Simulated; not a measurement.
# Collinear magnetic orders of EuAsPd

Aim: find out whether EuAsPd carries moments, and which collinear order costs least.

Method: PBEsol with U = 7.8 eV on Eu f; plane-wave spin-polarised DFT, collinear, default PAW files, self-consistent single point.

In doubt: couplings from runs with rigid moments are approximate, which bears on exchange couplings and what follows from them.

## (1) The structure

It takes space group P6_3/mmc (No. 194, hexagonal). The conventional cell has a = 4.290 Å, b = 4.290 Å, c = 8.430 Å, α = 90.00°, β = 90.00°, γ = 120.00°. Nearest to Eu lie 6 Pd at 3.25 Å and 6 As at 3.25 Å. Nearest to As lie 3 Pd at 2.48 Å and 6 Eu at 3.25 Å. Nearest to Pd lie 3 As at 2.48 Å and 6 Eu at 3.25 Å. Farther neighbours are not listed.

## (2) Order 1, typed as ferro ++

The first start has every moment pointing the same way.

input.yaml

```yaml
crystal:
  lattice:
    - [4.2896321478, 0.0, 0.0]
    - [-2.1448160739, 3.7149304129, 0.0]
    - [0.0, 0.0, 8.42992557]
  atoms:
    - { symbol: Eu, position: [0.0, 0.0, 0.5], spin: 7.0 }
    - { symbol: Eu, position: [0.0, 0.0, 0.0], spin: 7.0 }
    - { symbol: As, position: [0.33333333, 0.66666667, 0.25] }
    - { symbol: As, position: [0.66666667, 0.33333333, 0.75] }
    - { symbol: Pd, position: [0.33333333, 0.66666667, 0.75] }
    - { symbol: Pd, position: [0.66666667, 0.33333333, 0.25] }
magnetization:
  spin_polarized: true
kpoints:
  mp_grid: { grid: [10, 10, 6] }
hamiltonian:
  xc: pbesol
  hubbard:
    sites: [{ species: Eu, l: f, u_eff: 7.8 }]
    projectors: ortho-atomic
scf:
  occupations: { method: fermi_dirac, width: 0.1 }
  lower_state_search: "off"
checkpoint:
  write: ground.run
  compress: false
  write_wavefunctions: false
  write_every: 100000
```

Run with:

```console
> dft run input.yaml --threads 4 --pin off --max-ram 8192MiB --backend cpu --events-out ev --progress --plain --runs-dir out
```

Numbers of over 12 decimals in the logs are rounded to 6 here.

The program printed:

```text
Engine: dft, aarch64-unknown-linux-gnu
Pseudopotentials: kind: paw
Pseudopotential: Eu, paw, valence charge 17, recommended cutoff 420 eV (normal), Eu.paw
Pseudopotential: As, paw, valence charge 15, recommended cutoff 420 eV (normal), As.paw
Pseudopotential: Pd, paw, valence charge 18, recommended cutoff 420 eV (normal), Pd.paw
Functional definition: PBEsol
  exchange = pbesol_x
  correlation = pbesol_c
Crystal: 6 atoms, lattice volume = 134.337 Å³
Basis set: ecut = 420 eV, 2615 PW (Γ)
Bands: 69, of which v1, the nominal top of the filled ones, is band 50 counted from 1 (49 counted from 0)
Symmetry: 24 space group operations
Space group: P63/mmc (ITA 194), of the structure as read, at distance tolerance 5.1e-5 Å
Magnetic group: BNS 194.263 (UNI 1493), of the structure as read, at distance tolerance 5.1e-5 Å
k-points: 56 of 600
Non-local potential: Eu, projectors of the file, l = 0: 3, l = 1: 2, l = 2: 2, l = 3: 3
Non-local potential: As, projectors of the file, l = 0: 2, l = 1: 2, l = 2: 3, l = 3: 1
Non-local potential: Pd, projectors of the file, l = 0: 2, l = 1: 2, l = 2: 2, l = 3: 1
PAW form: soft (Blöchl's): semilocal exchange-correlation on the pseudo side does not see the compensation charge
PAW frozen core: Eu, regenerated for the run's functional, and the local potential with it (the file was generated under x = pbe(κ = 0.804, μ = 0.219515), c = pbe(β = 0.066725))
PAW frozen core: As, regenerated for the run's functional, and the local potential with it (the file was generated under x = pbe(κ = 0.804, μ = 0.219515), c = pbe(β = 0.066725))
PAW frozen core: Pd, regenerated for the run's functional, and the local potential with it (the file was generated under x = pbe(κ = 0.804, μ = 0.219515), c = pbe(β = 0.066725))
PAW one-centre angular grid: Eu, 590 points (default); XC on 64 Gauss nodes
PAW one-centre angular grid: As, 590 points (default); XC on 64 Gauss nodes
PAW one-centre angular grid: Pd, 590 points (default); XC on 64 Gauss nodes
Initial density: superposition of atomic densities (chi_scale 0.1, normalization cell)
Starting moments: Σ|m| = 14 μB on 2 of 6 sites
Initial wavefunctions: pseudopotential atomic-orbital guess
Functional: x = pbesol(κ = 0.804, μ = 0.123457), c = pbesol(β = 0.046)
SCF iter   1: F=—  HF=-40779.186786 eV  |F-HF|=—  |Δ(HF+E_count)|=         —  Δρ=2.71e-1 (↑2.71e-1 ↓2.08e-1)  dr2=8.70e1  dr2_m=5.99e1  M=15.405 μB ∫|m|=15.964 μB  β_m=1.00  ethr=3.10e-3  ⟨swp⟩=5.9  Hψ=25561  notcnv=0  defer=10
preconditioner: auto → Kerker (q_TF=auto, 2.597 Å⁻¹)  [metal: Δε(μ)=0.006 eV  Ē_g=10.957 eV  σ=0.100 eV  W_gap=0.01  n_scr=36 (ndim 8)  ℏωp=24.8 eV  f_vac=0.000  D(μ)=5.65/eV (n_scr^D=36)]
spin=Collinear: Kerker preconditioning applied to the charge; magnetization (m = ρ↑ − ρ↓) channel mixes plain (no charge-response kernel on spin).
SCF iter   2: F=—  HF=-40754.064122 eV  |F-HF|=—  |Δ(HF+E_count)|=    2.51e1  Δρ=4.94e-2 (↑4.94e-2 ↓2.61e-2)  dr2=2.79e0  dr2_m=1.32e0  M=14.288 μB ∫|m|=14.716 μB  β_m=1.00  ethr=3.10e-3  ⟨swp⟩=3.9  Hψ=19840  notcnv=0  defer=628
SCF iter   3: F=—  HF=-40763.882862 eV  |F-HF|=—  |Δ(HF+E_count)|=    9.82e0  Δρ=2.25e-2 (↑2.25e-2 ↓1.27e-2)  dr2=1.31e0  dr2_m=7.53e-2  M=14.130 μB ∫|m|=14.440 μB  β_m=1.00  ethr=2.79e-3  ⟨swp⟩=2.7  Hψ=12453  notcnv=0  defer=729
SCF iter   4: F=—  HF=-40766.797173 eV  |F-HF|=—  |Δ(HF+E_count)|=    2.91e0  Δρ=4.23e-2 (↑4.23e-2 ↓1.09e-2)  dr2=2.78e0  dr2_m=4.19e-1  M=13.546 μB ∫|m|=14.109 μB  β_m=0.30  ethr=1.31e-3  ⟨swp⟩=4.7  Hψ=18737  notcnv=0  defer=760
SCF iter   5: F=—  HF=-40770.655738 eV  |F-HF|=—  |Δ(HF+E_count)|=    3.86e0  Δρ=4.21e-3 (↑4.21e-3 ↓3.46e-3)  dr2=5.97e-2  dr2_m=8.15e-3  M=14.005 μB ∫|m|=14.328 μB  β_m=1.00  ethr=1.31e-3  ⟨swp⟩=3.4  Hψ=14446  notcnv=0  defer=726
SCF iter   6: F=—  HF=-40772.060201 eV  |F-HF|=—  |Δ(HF+E_count)|=    1.40e0  Δρ=2.43e-3 (↑2.43e-3 ↓2.36e-3)  dr2=4.39e-2  dr2_m=3.96e-4  M=14.021 μB ∫|m|=14.316 μB  β_m=1.00  ethr=5.97e-5  ⟨swp⟩=2.3  Hψ=15412  notcnv=0  defer=730
SCF iter   7: F=—  HF=-40772.830577 eV  |F-HF|=—  |Δ(HF+E_count)|=   7.70e-1  Δρ=1.51e-3 (↑1.51e-3 ↓1.45e-3)  dr2=1.30e-2  dr2_m=1.94e-4  M=14.003 μB ∫|m|=14.301 μB  β_m=0.30  ethr=4.39e-5  ⟨swp⟩=2.5  Hψ=13716  notcnv=0  defer=730
Mixer restart at iter 7: flushing history
spin-set hold released at iteration 7 (site moments contracting): the magnetisation degrees of freedom join the quasi-Newton model from the next iteration; the mixer history was flushed
SCF iter   8: F=—  HF=-40773.109058 eV  |F-HF|=—  |Δ(HF+E_count)|=   2.78e-1  Δρ=1.33e-3 (↑1.03e-3 ↓1.33e-3)  dr2=2.76e-3  dr2_m=1.27e-3  M=13.990 μB ∫|m|=14.294 μB  β_m=0.59  ethr=1.30e-5  ⟨swp⟩=2.2  Hψ=13035  notcnv=0  defer=730
SCF iter   9: F=—  HF=-40773.381717 eV  |F-HF|=—  |Δ(HF+E_count)|=   2.73e-1  Δρ=8.96e-4 (↑6.05e-4 ↓8.96e-4)  dr2=2.71e-3  dr2_m=1.89e-4  M=13.990 μB ∫|m|=14.291 μB  β_m=0.55  ethr=2.76e-6  ⟨swp⟩=3.0  Hψ=14498  notcnv=0  defer=730
SCF iter  10: F=—  HF=-40773.383385 eV  |F-HF|=—  |Δ(HF+E_count)|=   1.67e-3  Δρ=6.76e-4 (↑6.76e-4 ↓4.55e-4)  dr2=2.15e-4  dr2_m=3.68e-4  M=13.981 μB ∫|m|=14.288 μB  β_m=0.78  ethr=2.71e-6  ⟨swp⟩=2.3  Hψ=11950  notcnv=0  defer=730
SCF iter  11: F=—  HF=-40773.383520 eV  |F-HF|=—  |Δ(HF+E_count)|=   1.35e-4  Δρ=1.06e-4 (↑9.66e-5 ↓1.06e-4)  dr2=5.77e-5  dr2_m=6.02e-6  M=13.981 μB ∫|m|=14.289 μB  β_m=0.89  ethr=2.15e-7  ⟨swp⟩=2.1  Hψ=10218  notcnv=0  defer=729
SCF iter  12: F=—  HF=-40773.383518 eV  |F-HF|=—  |Δ(HF+E_count)|=   1.88e-6  Δρ=5.43e-5 (↑5.43e-5 ↓4.88e-5)  dr2=1.84e-5  dr2_m=8.27e-8  M=13.981 μB ∫|m|=14.289 μB  β_m=0.82  ethr=5.77e-8  ⟨swp⟩=2.1  Hψ=12381  notcnv=0  defer=729
SCF iter  13: F=—  HF=-40773.383515 eV  |F-HF|=—  |Δ(HF+E_count)|=   3.14e-6  Δρ=2.85e-5 (↑2.85e-5 ↓2.62e-5)  dr2=6.41e-6  dr2_m=1.77e-7  M=13.981 μB ∫|m|=14.289 μB  β_m=0.91  ethr=1.84e-8  ⟨swp⟩=2.0  Hψ=11904  notcnv=0  defer=729
SCF iter  14: F=—  HF=-40773.383515 eV  |F-HF|=—  |Δ(HF+E_count)|=   8.08e-7  Δρ=9.10e-6 (↑7.97e-6 ↓9.10e-6)  dr2=8.82e-7  dr2_m=9.27e-9  M=13.981 μB ∫|m|=14.289 μB  β_m=0.71  ethr=6.41e-9  ⟨swp⟩=2.2  Hψ=10191  notcnv=0  defer=729
SCF iter  15: F=-40773.383514 eV  HF=-40773.383514 eV  |F-HF|=5.29e-8  |Δ(HF+E_count)|=   3.25e-7  Δρ=2.63e-6 (↑2.49e-6 ↓2.63e-6)  dr2=9.97e-8  dr2_m=2.59e-10  M=13.981 μB ∫|m|=14.289 μB  ethr=1.00e-10  ⟨swp⟩=12.5  Hψ=38820  notcnv=0
SCF 1 converged in 15 iterations: F = -40773.383514 eV  dr2 = 9.97e-8
  greatest PAW one-centre occupation: 1.000 electrons in one spin orbital (limit 2), on the Eu atom at site 0 (counted from 0), in its partial waves of l = 0
SCF converged after 15 iterations
Magnetization: 13.9806 μB (56.9903 up, 43.0097 down)
Absolute magnetization: 14.2861 μB (∫|ρ↑−ρ↓|, with the PAW one-centre terms)
Spin contamination: 0.2428 ħ² per cell (⟨S²⟩ above its minimum at these occupations)
Per-site moments (μB) at R_I (Å): [(6.919630, 1.341426), (6.919630, 1.341426), (-0.034492, 1.021606), (-0.034492, 1.021606), (-0.030536, 1.021606), (-0.030536, 1.021606)]
Free energy (F): -40773.383514 eV
Harris-Foulkes:  -40773.383514 eV  (|F-HF|=5.29e-8)
Internal energy: -40773.236810 eV  (E = F + TS)
E sigma→0 (E₀):  -40773.310162 eV
Entropy (-TS):   -0.146704 eV (-24.451 meV/atom)
Fermi energy:    12.905265 eV
--- Per-component energies (eV) ---
  E_band       = -850.719025
  E_kinetic    = 1940.125117
  E_local      = -11708.564950  (includes V_loc(G=0)·N_el)
  E_nonlocal   = 71.929315
  E_hartree    = 5273.841073
  E_xc         = -844.544391
  E_vxc        = -985.751715  (∫ρ·V_xc dr)
  E_hubbard    = 0.444904  (on-site DFT+U / exact-exchange correction)
  E_vhub       = -53.405805  (the Hubbard potential's part of the band-sum identity)
  E_paw        = -23542.671276  (= ΣΔE_a)
  E_vpaw       = -662.721192  (= ΣTr[D̂ρ^β])
  E_aug_tail   = 0.000421  (compensation charges beyond the density's cutoff)
  E_ewald      = -11967.508590
  E_core_change = 3.711568  (= ΣΔE_core)
  E_smearing   = -0.146704  (= −TS)
  E_closure    = -0.000000  (closes the sum)
  Σ components = -40773.383514   (vs F -40773.383514, Δ=0.00e0)
Occupation matrices written to <dir>
```

The job ended after 30 s (4 threads of Arm Neoverse V1, shared host; peak memory 1.2 GiB).

Site moment by atom:

| atom | site moment (μB) |
| --- | --- |
| Eu1 | 6.92 |
| Eu2 | 6.92 |
| As3 | -0.03 |
| As4 | -0.03 |
| Pd5 | -0.03 |
| Pd6 | -0.03 |

The run ends ferromagnetic, with moments up to 6.92 μB.

## (3) Run 2 (antiferro +−)

Now an order with opposed moments, at the same cutoff and smearing.

Changes to input.yaml since step 2:

```diff
@@ -7,3 +7,3 @@
     - { symbol: Eu, position: [0.0, 0.0, 0.5], spin: 7.0 }
-    - { symbol: Eu, position: [0.0, 0.0, 0.0], spin: 7.0 }
+    - { symbol: Eu, position: [0.0, 0.0, 0.0], spin: -7.0 }
     - { symbol: As, position: [0.33333333, 0.66666667, 0.25] }
```

The program printed:

```text
[...]
Crystal: 6 atoms, lattice volume = 134.337 Å³
Basis set: ecut = 420 eV, 2615 PW (Γ)
Bands: 69, of which v1, the nominal top of the filled ones, is band 50 counted from 1 (49 counted from 0)
Symmetry: 12 space group operations
[...]
k-points: 72 of 600
[...]
Starting moments: Σ|m| = 14 μB on 2 of 6 sites
Starting magnetic order: altermagnet, g-wave, bulk spin-momentum locking; spin-degenerate planes through Γ normal to [0 0 1], [1 -1 0], [1 2 0], [2 1 0] of the run's lattice
[...]
SCF iter   1: F=—  HF=-40779.103520 eV  |F-HF|=—  |Δ(HF+E_count)|=         —  Δρ=2.41e-1 (↑2.41e-1 ↓2.41e-1)  dr2=8.55e1  dr2_m=5.99e1  M=0.000 μB ∫|m|=15.480 μB  β_m=1.00  ethr=3.10e-3  ⟨swp⟩=5.2  Hψ=32549  notcnv=0  defer=306
[...]
SCF iter  15: F=-40773.390160 eV  HF=-40773.390160 eV  |F-HF|=4.30e-8  |Δ(HF+E_count)|=   2.57e-7  Δρ=2.50e-6 (↑2.50e-6 ↓2.46e-6)  dr2=8.22e-8  dr2_m=6.40e-10  M=-0.000 μB ∫|m|=14.305 μB  ethr=1.00e-10  ⟨swp⟩=14.0  Hψ=56368  notcnv=0
SCF 1 converged in 15 iterations: F = -40773.390160 eV  dr2 = 8.22e-8
[...]
SCF converged after 15 iterations
Magnetization: -0.0000 μB (50.0000 up, 50.0000 down)
Absolute magnetization: 14.3086 μB (∫|ρ↑−ρ↓|, with the PAW one-centre terms)
[...]
Per-site moments (μB) at R_I (Å): [(6.930324, 1.341426), (-6.930324, 1.341426), (-5.838907126686473e-8, 1.021606), (-5.8389070899937973e-8, 1.021606), (-6.19530918451975e-8, 1.021606), (-6.195309178553798e-8, 1.021606)]
Free energy (F): -40773.390160 eV
[...]
Internal energy: -40773.244172 eV  (E = F + TS)
E sigma→0 (E₀):  -40773.317166 eV
Entropy (-TS):   -0.145988 eV (-24.331 meV/atom)
Fermi energy:    12.907552 eV
[...]
Occupation matrices written to <dir>
```

Elapsed: 41 s, on 4 threads; peak memory 1.4 GiB.

Site moment by atom:

```
atom  site moment (μB)
 Eu1              6.93
 Eu2             -6.93
 As3              0.00
 As4              0.00
 Pd5              0.00
 Pd6              0.00
```

The run ends antiferromagnetic, with moments up to 6.93 μB, 1.11 meV an atom below the first run in free energy.

## (4) Start 3: antiferro q=(0,1/2,0) +−+−

Wavevectors q are in fractions of the reciprocal vectors of the first cell as typed.

The cell is doubled to 12 atoms to hold this order.

input.yaml, the sections that differ from step 3:

```yaml
crystal:
  lattice:
    - [4.2896321478, 0.0, 0.0]
    - [-4.2896321478, 7.4298608258, 0.0]
    - [0.0, 0.0, 8.42992557]
  atoms:
    - { symbol: Eu, position: [0.0, 0.0, 0.5], spin: 7.0 }
    - { symbol: Eu, position: [0.0, 0.5, 0.5], spin: -7.0 }
    - { symbol: Eu, position: [0.0, 0.0, 0.0], spin: 7.0 }
    - { symbol: Eu, position: [0.0, 0.5, 0.0], spin: -7.0 }
    - { symbol: As, position: [0.33333333, 0.333333335, 0.25] }
    - { symbol: As, position: [0.33333333, 0.833333335, 0.25] }
    - { symbol: As, position: [0.66666667, 0.166666665, 0.75] }
    - { symbol: As, position: [0.66666667, 0.666666665, 0.75] }
    - { symbol: Pd, position: [0.33333333, 0.333333335, 0.75] }
    - { symbol: Pd, position: [0.33333333, 0.833333335, 0.75] }
    - { symbol: Pd, position: [0.66666667, 0.166666665, 0.25] }
    - { symbol: Pd, position: [0.66666667, 0.666666665, 0.25] }
kpoints:
  mp_grid: { grid: [10, 5, 6] }
# magnetization, hamiltonian, scf, checkpoint: as in step 3
```

The program printed:

```text
[...]
Crystal: 12 atoms, lattice volume = 268.673 Å³
Basis set: ecut = 420 eV, 5255 PW (Γ)
Bands: 137, of which v1, the nominal top of the filled ones, is band 100 counted from 1 (99 counted from 0)
Symmetry: 8 space group operations
[...]
k-points: 72 of 300
[...]
Starting moments: Σ|m| = 28 μB on 4 of 12 sites
[...]
Free energy (F): -81546.778095 eV
[...]
Internal energy: -81546.487787 eV  (E = F + TS)
E sigma→0 (E₀):  -81546.632941 eV
Entropy (-TS):   -0.290308 eV (-24.192 meV/atom)
Fermi energy:    12.907679 eV
[...]
Occupation matrices written to <dir>
[key lines of the parts left out:]
SCF converged after 16 iterations
Magnetization: 0.0000 μB (100.0000 up, 100.0000 down)
```

Elapsed: 77 s, on 4 threads; peak memory 4 GiB.

Site moment by atom:

```csv
atom,site moment (μB)
Eu1,6.93
Eu2,-6.93
Eu3,6.93
Eu4,-6.93
As5,0.01
As6,-0.01
As7,-0.01
As8,0.01
Pd9,0.01
Pd10,-0.01
Pd11,-0.01
Pd12,0.01
```

The run ends antiferromagnetic, with moments up to 6.93 μB, 0.922 meV an atom below the first run in free energy.

## (5) Run 4 (antiferro q=(0,1/2,0) +−−+)

The density is converged from the given moments; the state reached depends on that start.

This order needs a doubled cell of 12 atoms.

Changes to input.yaml since step 4:

```diff
@@ -8,4 +8,4 @@
     - { symbol: Eu, position: [0.0, 0.5, 0.5], spin: -7.0 }
-    - { symbol: Eu, position: [0.0, 0.0, 0.0], spin: 7.0 }
-    - { symbol: Eu, position: [0.0, 0.5, 0.0], spin: -7.0 }
+    - { symbol: Eu, position: [0.0, 0.0, 0.0], spin: -7.0 }
+    - { symbol: Eu, position: [0.0, 0.5, 0.0], spin: 7.0 }
     - { symbol: As, position: [0.33333333, 0.333333335, 0.25] }
```

The program printed:

```text
[...]
Crystal: 12 atoms, lattice volume = 268.673 Å³
Basis set: ecut = 420 eV, 5255 PW (Γ)
Bands: 137, of which v1, the nominal top of the filled ones, is band 100 counted from 1 (99 counted from 0)
[... 1 set-up line as in the run before ...]
[...]
k-points: 72 of 300
[...]
Starting moments: Σ|m| = 28 μB on 4 of 12 sites
[...]
Free energy (F): -81546.779726 eV
[...]
Internal energy: -81546.491047 eV  (E = F + TS)
E sigma→0 (E₀):  -81546.635387 eV
Entropy (-TS):   -0.288679 eV (-24.057 meV/atom)
Fermi energy:    12.907401 eV
[...]
Occupation matrices written to <dir>
[key lines of the parts left out:]
SCF converged after 16 iterations
Magnetization: 0.0000 μB (100.0000 up, 100.0000 down)
```

Wall time 75 s (4 threads); peak memory 4 GiB; 5 min of CPU time.

The run ends antiferromagnetic, with moments up to 6.93 μB, 1.06 meV an atom below the first run in free energy.

## (6) Ranking

Lowest of the starts tried; no proof of the ground state. Ranking, by row:

| typed order | final state | order kept | energy over the lowest (meV an atom) | energy (meV a magnetic atom) | largest moment (μB) | net moment (μB a cell) | atoms |
| --- | --- | --- | --- | --- | --- | --- | --- |
| antiferro +- | antiferromagnetic | yes | 0 | 0 | 6.93 | 0 | 6 |
| antiferro q=(0,1/2,0) +--+ | antiferromagnetic | yes | 0.049 | 0.148 | 6.927 | 0 | 12 |
| antiferro q=(0,1/2,0) +-+- | antiferromagnetic | yes | 0.185 | 0.556 | 6.928 | 0 | 12 |
| ferro ++ | ferromagnetic | yes | 1.108 | 3.323 | 6.92 | 13.98 | 6 |

## (7) Do the couplings give these energies?

Couplings from a run on the lowest state (rigid moments), the nearest shells, then any above a tenth of the largest J:

```
 pair  distance (Å)  mean J (meV)  range within the shell (meV)
Eu–Eu          4.21        -0.273                             0
Eu–Eu          4.29      -0.00765                             0
Eu–Eu          6.01       -0.0864                             0
Eu–Eu          7.43        -0.132                             0
Eu–Eu          8.43       -0.0127                             0
Eu–Eu          8.54        0.0230                             0
Eu–Eu          8.58        0.0117                             0
Eu–Eu          9.46      -0.00386                             0
```

With E = −Σ J e·e over ordered pairs, summed pair by pair out to 11.24 Å, the orders cost (meV a magnetic atom):

| typed order | self-consistent | from the couplings |
| --- | --- | --- |
| antiferro +- | 0.0 | 0.0 |
| antiferro q=(0,1/2,0) +--+ | 0.1 | -0.2 |
| antiferro q=(0,1/2,0) +-+- | 0.6 | 0.4 |
| ferro ++ | 3.3 | 2.6 |

## (8) Results

- lowest state found: antiferromagnetic (typed antiferro +−)
- largest site moment in that state: 6.93 μB
- net moment a cell in that state: 0 μB
- next state: antiferromagnetic, 0.148 meV a magnetic atom higher

What this shows: Of the runs that finished, the antiferromagnetic state from the start «antiferro +−» lies lowest, with moments up to 6.93 μB, 0.15 meV a magnetic atom below the next, another antiferromagnetic state. The two lowest states lie so close that the mesh, the functional or spin–orbit coupling could swap them. The moments on Eu change by no more than 1 % between the orders, so they keep their size. A coupling run on the lowest state with moments reads a negative rotation (-1.2 meV a cell at q = (0.00, 0.25, 0.00) of its cell, a point of a coarse mesh), so another order, collinear or not, may lie lower; for orders in the ranking the self-consistent energies outweigh this reading. The couplings rank the orders otherwise than the self-consistent runs; why was not tested. The smearing matters: by the energies extrapolated to zero width, «antiferro q=(0,1/2,0) +−−+» would come first. These are free energies at a smearing of 0.1 eV; extrapolated to zero width the step to the next state is -0.264 meV a magnetic atom.

**Limits.** Only free energies at a smearing of 0.1 eV are compared; with states at the Fermi level the differences shift at zero width. Only 4 distinct collinear end states were compared; further patterns, canted and longer-period orders are not in the ranking. The cell is a computed entry of a database, at its computed volume; whether it is the phase that this substance takes at low temperature was not checked, so the results belong to this structure alone. The program's own search for lower states was off in the run that this rests on. The 4f shell is half filled, so it carries no orbital moment to first order.

[Logs and program files are shortened in this print: banners, set-up blocks, solver, clock and traceback lines can be left out without a mark of their own.]

[Logs are printed without paths, hosts, clocks, repeated set-up lines and the standing remarks that a program may print on its own settings, such as how far it seeks lower states.]

[Hosts, paths, dates, database ids (printed as entryN), source tags and the programs' standing remarks are cut or masked in the printed files.]

[Where a cell is said to come from a database of computed structures, the database is the Materials Project.]
